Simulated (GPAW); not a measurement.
Computed results, one entry a study. Some values are withheld and marked by numbers in brackets.

## Quasiparticle gap of SnBi2Te4 (R-3m) in GPAW

Symmetry: R-3m, No. 166, trigonal system. Conventional cell: a = 4.439 Å, b = 4.439 Å, c = 43.366 Å, α = 90.00°, β = 90.00°, γ = 120.00°. Nearest to Sn lie 6 Te at 3.17 Å. Nearest to Bi lie 6 Te at 3.07 to 3.29 Å. Nearest to Te lie 3 Bi at 3.07 Å. Te has 3 Sn at 3.17 Å and 3 Bi at 3.29 Å nearest. Farther neighbours and most contacts between anions are not listed.

- method: DFT, LDA, plane waves, PAW (and 1 further level or step)
- program: GPAW 26.7.0
- settings of one run: cutoff 450 eV, GPAW PAW setups 1.2.1 data release, 4×4×4 k-mesh, nbands 570
- cost: 4 runs, 44 min in all on 4 MPI ranks of Arm Neoverse V2, shared host (the runs of this entry)
- notes: The cell and positions are those that the Materials Project relaxed with its own functionals (PBE, PBE+U or r2SCAN), kept fixed. Limits: no spin-orbit coupling. Only 2 of the mesh’s irreducible points were corrected, so a valley elsewhere could overtake. Bands and cutoff are finite, so the gap is not at the basis limit. The miss can reach some tenths of an eV and take either sign; the mesh is an error of its own. Mesh or cutoff lie under what a gap needs, so these runs test behaviour and cost; their gaps are not to be quoted. With atoms this heavy and so narrow a gap, spin-orbit coupling can invert the bands. These scalar-relativistic gaps are then model values, not to be set against experiment, and a spin-orbit change taken from DFT can’t simply be added.
- LDA gap: 0.49 eV, indirect
- G0W0 gap on the mesh: 0.69 eV
- G0W0 gap over the zone (rigid shift): [1]
- GW settings: 4×4×4 mesh, 92 bands, screening to 30 eV, Godby-Needs plasmon pole
- known limits: not at the basis limit; model gap, bands may invert with spin-orbit coupling; no spin-orbit coupling

Fill in the bracketed values.

[1] G0W0 gap over the zone (rigid shift) (SnBi2Te4): 0.61 eV. The mesh misses the band edges by 0.08 eV in all; a rigid shift gives 0.61 eV for the zone.

[Runs of the session that timed out or met a known fault of the program may be left out.]

[Hosts, paths, dates, database ids (printed as entryN), source tags and the programs' standing remarks are cut or masked in the printed files.]
